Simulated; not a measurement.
## B2Ru (Pmmn): heat capacity C_V against temperature, fitted and tested on a withheld row

System: B2Ru (Pmmn), 4 B and 2 Ru in the cell. Cell as run: a = 2.852, b = 4.625, c = 4.023 Å, angles 90.0, 90.0, 90.0°, 6 atoms. From the study “B2Ru (Pmmn): from the cell to its phonons”.

Method: DFT PBEsol, scalar-relativistic, plane waves, PAW; PAW set soft_1. Settings shared by all rows: cutoff 420 eV, 12×8×12 k-mesh, 4×4×4 q-mesh, Methfessel-Paxton occupations, smearing width 0.2 eV, PAW set soft 1. The program's warnings: phonon interpolation lacks quadrupole term. These are harmonic frequencies at zero temperature: anharmonic shifts, linewidths and thermal expansion are left out.

Harmonic thermodynamic functions per atom, from the density of states. Interpolated from a 4×4×4 q mesh.

Results; the value marked ? is withheld:

```tsv
temperature (K)	heat capacity C_V (J/mol-atom/K)
0	0.00
50	1.15
100	4.60
200	11.17
300	16.14
400	19.14
500	20.91
600	22.01
700	?
800	23.21
900	23.56
1000	23.81
```

**Question.** Choose a law, fit it, and give the withheld heat capacity C_V (temperature = 700 K).

**Law.** At high temperature the harmonic heat capacity approaches 3R as C_V = 3R (1 − Θ²/20T²), a straight line in 1/T², with Θ the second-moment Debye temperature. Only rows above 0.85 × 3R are used. In symbols, C_V = c0 + c1 (10⁴/T²), with heat capacity C_V in J/mol-atom/K.

**Fit.** Least squares on 4 rows: the means are 0.0164372 for 10⁴/T² and 23.1475 for the value; the sums about the means are Sxx = 1.8745e-4 and Sxy = -0.0189032. So c1 = Sxy/Sxx = -100.844 and c0 = 23.1475 − c1 × 0.0164372 = 24.8051.

```tsv
temperature (K)	10⁴/T²	computed	fit	computed − fit
600	0.027778	22.01	22.004	0.006
800	0.015625	23.21	23.229	-0.019
900	0.012346	23.56	23.560	0.000
1000	0.01	23.81	23.797	0.013
```

The intercept, 24.81, stands against 3R = 24.94 J/(mol K). From the slope, Θ = √(−20 × 10⁴ c1 / c0) = 902 K. The 1/T⁴ term that the line leaves out flattens the slope, so this Θ is somewhat low.

**Prediction.** At temperature = 700 K, 10⁴/T² = 0.020408, so the law predicts 22.747 J/mol-atom/K. The computed value is 22.72 J/mol-atom/K, 0.027 below the prediction (0.1 % of it). The row lies between fitted rows, so this is an interpolation. The miss is 2.2 times the rms residual of the fit, 0.012.

Run time: 23 s on 1 × NVIDIA GB200 with 16 threads of Arm Neoverse V2, shared host (DFPT phonons, PBEsol, B2Ru, 6 atoms, k-mesh 12×8×12, cutoff 420 eV, q-mesh 4×4×4).

[Logs are printed without paths, hosts, clocks, repeated set-up lines and the standing remarks that a program may print on its own settings, such as how far it seeks lower states.]

[Hosts, paths, dates, database ids (printed as entryN), source tags and the programs' standing remarks are cut or masked in the printed files.]
